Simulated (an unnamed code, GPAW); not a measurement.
# TiO2 (model structure): plasmons and their dispersion

What would EELS show for TiO2 (model structure) at finite q? The cell was made here by substitution or stacking, whether or not such a phase is known. The cell is first relaxed with the unnamed code.

Program: GPAW 26.7.0. Level of theory: DFT, PBE, plane-wave PAW (GPAW data sets), scalar-relativistic, RPA, finite momentum transfer. Results are calculated unless marked as measured.

Most raw output is cut from this account.

### 1. The starting structure

The cell holds 3 atoms: 1 Ti and 2 O. Cell: a = 2.765 Å, b = 2.765 Å, c = 28.414 Å, α = 90.0°, β = 90.0°, γ = 120.0°. All S replaced by O in a single layer of TiS2. Vacuum lies along c. The height across the vacuum is the one that the program set for its solve, not the one typed.

### 2. Relaxation

Spectra hang on bond lengths, so the cell is first brought to its minimum.

This step: DFT, PBE, plane-wave PAW, default files, scalar-relativistic, relaxation (unnamed code).

input.yaml

```yaml
crystal:
  lattice:
    - [2.76464216, 0.0, 0.0]
    - [-1.38232108, 2.39425035, 0.0]
    - [0.0, 0.0, 18.8475]
  atoms:
    - { symbol: Ti, position: [0.0, 0.0, 0.5] }
    - { symbol: O, position: [0.33333333, 0.66666667, 0.43879176] }
    - { symbol: O, position: [0.66666667, 0.33333333, 0.56120824] }
  periodic: [true, true, false]
kpoints:
  mp_grid: { grid: [9, 9, 1] }
scf:
  occupations: { method: fermi_dirac, width: 0.05 }
hamiltonian:
  xc: pbe
output:
  forces: true
  stress: true
  write_density: true
  write_potential: true
  elf: true
  volumetric_format: npy
relax:
  f_tol: 0.02
  max_steps: 50
  cell: {}
```

Run with:

```console
> dft run input.yaml --threads 1 --pin off --max-ram 4096MiB --backend cpu --events-out ev --progress --plain --runs-dir out
```

The job ended after 21 s (1 thread of Arm Neoverse V2, shared host; peak memory 0.42 GiB).

With the open boundary the program solves in a cell lengthened to 28.4 Å along the normal; volumes below are of that cell.

Relaxation path:

```csv
step,energy less that of the first step (eV),largest force component (eV/Å),volume (Å³)
1,0.0000,2.0872,188.08
2,-0.7157,0.3888,206.75
3,-0.7822,0.0605,215.03
4,-0.7834,0.0322,216.73
5,-0.7834,0.0020,216.94
6*,-0.8411,0.0015,216.94
7,-0.8437,0.0006,219.42
8,-0.8435,0.0026,219.88
9*,-0.8456,0.0026,219.88
```

Relaxation steps marked * repeat the geometry before them on a plane-wave basis chosen anew for their cell, so energy and pressure can jump there.

Forces are held to the 12 operations that the run works with; a distortion that breaks them can't arise in this run.

| cell as run | before | after | change |
| --- | --- | --- | --- |
| a (Å) | 2.765 | 2.989 | +8.1 % |
| b (Å) | 2.765 | 2.989 | +8.1 % |

The atoms that moved most (Å, along periodic axes as changes of fractional coordinates times the final cell, across vacuum about the mean position):

| atom | dx | dy | dz | length |
| --- | --- | --- | --- | --- |
| O3 | 0.000 | 0.000 | -0.189 | 0.189 |
| O2 | 0.000 | 0.000 | 0.189 | 0.189 |

The relaxed structure:

```xyz
3
Lattice="2.9892 0.0000 0.0000 -1.4946 2.5887 0.0000 0.0000 0.0000 28.4145" Properties=species:S:1:pos:R:3
Ti    0.0000    0.0000    9.4237
O     0.0000    1.7258    8.4587
O     1.4946    0.8629   10.3888
```

The relaxation ends with a largest force component of 0.0026 eV/Å.

### 3. Ground state

The self-consistent density comes first; it also tells whether there is a gap, which decides the occupations and the need for a Drude term.

This step: DFT, PBE, plane-wave PAW (GPAW data sets), scalar-relativistic, ground state (GPAW 26.7.0).

The cell differs from the one that the last finished run ended in (c 28.414 → 18.848 Å).

gs.py

```python
from ase import Atoms
from ase.dft.bandgap import bandgap
from gpaw import GPAW, PW, FermiDirac

atoms = Atoms(['Ti', 'O', 'O'],
              cell=[[2.98919477, 0.00000000, 0.00000000],
                    [-1.49459738, 2.58871861, 0.00000000],
                    [0.00000000, 0.00000000, 18.84750000]],
              scaled_positions=[[0.00000000, 0.00000000, 0.50000000],
                                [0.33333333, 0.66666667, 0.44879668],
                                [0.66666667, 0.33333333, 0.55120332]],
              pbc=[True, True, False])
atoms.calc = GPAW(mode=PW(500), xc='PBE', kpts={'size': (9, 9, 1), 'gamma': True},
                  occupations=FermiDirac(0.05), maxiter=150, txt='gs.txt')
print('energy (eV)', atoms.get_potential_energy())
print('Fermi level (eV)', atoms.calc.get_fermi_level())
print('valence electrons', atoms.calc.get_number_of_electrons())
print('gap (eV)', bandgap(atoms.calc, output=None)[0])
print('direct gap (eV)', bandgap(atoms.calc, direct=True, output=None)[0])
atoms.calc.write('gs.gpw')
```

Run with:

```console
> OMP_NUM_THREADS=1 python gs.py
```

Read-outs, printed or worked out from the files:

| Quantity | Value |
| --- | --- |
| energy | -24.91 eV |
| Fermi energy | -4.381 eV |
| gap on the k-mesh | 2.764 eV |
| direct gap on the mesh | 2.908 eV |
| electrons | 24 |

There is a gap, 2.76 eV on this mesh (points off the mesh can give less).

### 4. Bands for the response

The response needs many more empty bands than the density does.

This step: DFT, PBE, plane-wave PAW (GPAW data sets), scalar-relativistic, bands at fixed density (GPAW 26.7.0).

nscf.py

```python
from ase.dft.bandgap import bandgap
from gpaw import GPAW, FermiDirac

calc = GPAW('gs.gpw').fixed_density(kpts={'size': (24, 24, 1), 'gamma': True}, nbands=48, convergence={'bands': 42},
                                    occupations=FermiDirac(0.001), txt='nscf.txt')
print('gap (eV)', bandgap(calc, output=None)[0])
print('direct gap (eV)', bandgap(calc, direct=True, output=None)[0])
print('top band over the Fermi level (eV)', min(calc.get_eigenvalues(kpt=k)[41] for k in range(len(calc.get_ibz_k_points()))) - calc.get_fermi_level())
calc.write('full.gpw', mode='all')
```

Run with:

```console
> OMP_NUM_THREADS=1 python nscf.py
```

Numbers from this step:

```
gap on the k-mesh : 2.718 eV
```

### 5. Loss at finite momentum

The inverse dielectric function at finite momentum is what electrons and inelastic X-rays measure.

This step: DFT, PBE, plane-wave PAW (GPAW data sets), scalar-relativistic, RPA, finite momentum transfer (GPAW 26.7.0).

eels.py

```python
import numpy as np
from gpaw.response.df import DielectricFunction

df = DielectricFunction('full.gpw', frequencies={'type': 'nonlinear', 'domega0': 0.03, 'omega2': 8},
                        ecut=50,
                        eta=0.05,
                        nbands=42,
                        truncation='2D',
                        txt='df.txt')
for i, q_c in enumerate([[0.0000000000, 0.0416666667, 0.0000000000], [0.0000000000, 0.0833333333, 0.0000000000], [0.0000000000, 0.2083333333, 0.0000000000], [0.0000000000, 0.3333333333, 0.0000000000], [0.0000000000, 0.5000000000, 0.0000000000]]):
    df.get_eels_spectrum(xc='RPA', q_c=np.array(q_c), filename=f'eels_{i}.csv')
```

Run with:

```console
> OMP_NUM_THREADS=1 python eels.py
```

Read-outs, printed or worked out from the files:

- centre of weight of the strongest loss peak in the window: 8.995 eV

The loss function −Im 1/ε(q,E) has structure finer than the step of the table below, so its rows give means over 1 eV, whole bins alone (the curve runs from 0 to 19.9 eV). Peaks (eV: height): q = 0.10 Å⁻¹ 7.6: 1.12, 8.4: 2.30, 9.0: 2.26, 9.9: 2.03; q = 0.20 Å⁻¹ 9.3: 1.17, 10.4: 2.07; q = 0.51 Å⁻¹ 10.7: 0.923; q = 0.81 Å⁻¹ 11.0: 0.499, 14.4: 0.260; q = 1.21 Å⁻¹ 8.9: 0.103, 10.9: 0.178, 14.9: 0.228, 16.5: 0.145.

The momentum lies along (0.00, 1.00, 0.00); shown as far as the bands summed reach, 20 eV; for a sheet the height is as the program scales it. Table of loss function −Im 1/ε(q,E) by energy loss; means over each step:

| energy loss (eV) | q = 0.10 Å⁻¹ | q = 0.20 Å⁻¹ | q = 0.51 Å⁻¹ | q = 0.81 Å⁻¹ | q = 1.21 Å⁻¹ |
| --- | --- | --- | --- | --- | --- |
| 1 | 0.00132 | 6.4e-4 | 2.4e-4 | 1.5e-4 | 9.8e-5 |
| 2 | 0.00380 | 0.00173 | 6.1e-4 | 3.9e-4 | 2.4e-4 |
| 3 | 0.0755 | 0.0296 | 0.00750 | 0.00535 | 0.00294 |
| 4 | 0.201 | 0.0806 | 0.0270 | 0.0159 | 0.00859 |
| 5 | 0.383 | 0.165 | 0.0525 | 0.0315 | 0.0273 |
| 6 | 0.340 | 0.141 | 0.0493 | 0.0394 | 0.0362 |
| 7 | 0.535 | 0.188 | 0.0662 | 0.0395 | 0.0221 |
| 8 | 1.27 | 0.356 | 0.100 | 0.0550 | 0.0275 |
| 9 | 1.73 | 0.868 | 0.186 | 0.106 | 0.0707 |
| 10 | 1.27 | 1.32 | 0.309 | 0.157 | 0.0696 |
| 11 | 0.273 | 0.743 | 0.656 | 0.340 | 0.155 |
| 12 | 0.173 | 0.233 | 0.294 | 0.168 | 0.0827 |
| 13 | 0.182 | 0.212 | 0.194 | 0.134 | 0.0722 |
| 14 | 0.200 | 0.215 | 0.229 | 0.183 | 0.149 |
| 15 | 0.255 | 0.243 | 0.222 | 0.224 | 0.193 |
| 16 | 0.257 | 0.242 | 0.189 | 0.169 | 0.132 |
| 17 | 0.270 | 0.246 | 0.179 | 0.148 | 0.126 |
| 18 | 0.304 | 0.287 | 0.210 | 0.164 | 0.118 |
| 19 | 0.299 | 0.292 | 0.210 | 0.156 | 0.111 |

### 6. What came out

```json
{"centre of weight of the strongest loss peak in the window (loss at finite momentum, q = 0.10 per Å)": "9.00 eV"}
```

At q = 0.10 Å⁻¹ the loss function has distinct maxima near 7.6 eV, 8.4 eV, 9.0 eV and 9.9 eV. Loss at finite momentum: the centre of weight of the main loss peak, taken over the points above half height, moves from 9.0 eV at q = 0.10 Å⁻¹ to 11.0 eV at 0.81 Å⁻¹. Heights and fine structure depend on the k-mesh and the broadening typed. The window ends at 20 eV, and stronger loss can lie above it. Excitons are missing, and the PBE gap sets the onset of loss too low as a rule.

[Machine, clock and banner lines and Python warnings are left out of the logs.]

[Logs are printed without paths, hosts, clocks, repeated set-up lines and the standing remarks that a program may print on its own settings, such as how far it seeks lower states.]

[Hosts, paths, dates, database ids (printed as entryN), source tags and the programs' standing remarks are cut or masked in the printed files.]
